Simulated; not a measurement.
Related calculations, starting from MgO (Fm-3m).

```
Mg O
1.0
     0.00000    2.09700    2.09700
     2.09700    0.00000    2.09700
     2.09700    2.09700    0.00000
Mg O
1 1
Direct
  0.00000 0.00000 0.00000
  0.50000 0.50000 0.50000
```

The cell and positions are those that the Materials Project relaxed with its own functionals (PBE, PBE+U or r2SCAN), kept fixed.

Gaps on one mesh (8×8×8 mesh, 76 empty bands, screening to 150 eV, PAW set soft_1 files) as the start is changed. Program: an electronic-structure code.

```tsv
run	exact-exchange fraction	start gap (eV)	G0W0 gap (eV)
PBE	0	4.873	7.297
PBE with 15 % screened exact exchange	0.15	5.911	7.822
PBE with 40 % screened exact exchange	0.4	7.721	8.601
PBE with 50 % screened exact exchange	0.5	8.468	8.884
PBE with 60 % screened exact exchange	0.6	9.226	9.150
```

Fit the last column against the exact-exchange fraction by a straight line and predict the withheld run, PBE with 10 % screened exact exchange (exact-exchange fraction = 0.1). How good is the prediction?

Least squares: the means are x = 0.33 and y = 8.351 eV; Σ(x − x̄)(y − ȳ) = 0.7669 and Σ(x − x̄)² = 0.248, so the slope is 3.093.

G0W0: 7.330 +3.0925 x eV, with an r.m.s. residual of 0.030 eV. It predicts 7.639 eV; the run gave 7.652 eV, a miss of +0.013 eV, 1 % of the range of the series. The prediction is good.

The start's gap rises by 7.25 eV per unit and the G0W0 gap by 3.09 eV, 43 % of it: G0W0 removes part of the dependence on its start, not all.

Limits: not at the basis limit.

Measured cost of this study's runs, whether or not they are used above (G0W0, MgO, 2 atoms, k-mesh 8×8×8, cutoff 420 eV, 76 empty bands, screening cutoff 150 eV, contour deformation), all on 1 × NVIDIA H100 80GB HBM3 (shared by up to 6 runs) with 3 threads of AMD EPYC 7R13 (Zen 3), shared host:

| level | runs | wall time |
| --- | --- | --- |
| PBE | 1 | 39 s |
| PBE-type hybrid | 5 | 32 to 54 s each |

[Paths, hosts, dates, memory and timing lines, banners, echoed tables and standing remarks are left out of the program output.]

[Logs are printed without paths, hosts, clocks, repeated set-up lines and the standing remarks that a program may print on its own settings, such as how far it seeks lower states.]

[Runs of the session that timed out or met a known fault of the program may be left out.]

[Cells called generated may have been cut or substituted from an entry of the Crystallography Open Database or the Materials Project.]

[Hosts, paths, dates, database ids (printed as entryN), source tags and the programs' standing remarks are cut or masked in the printed files.]
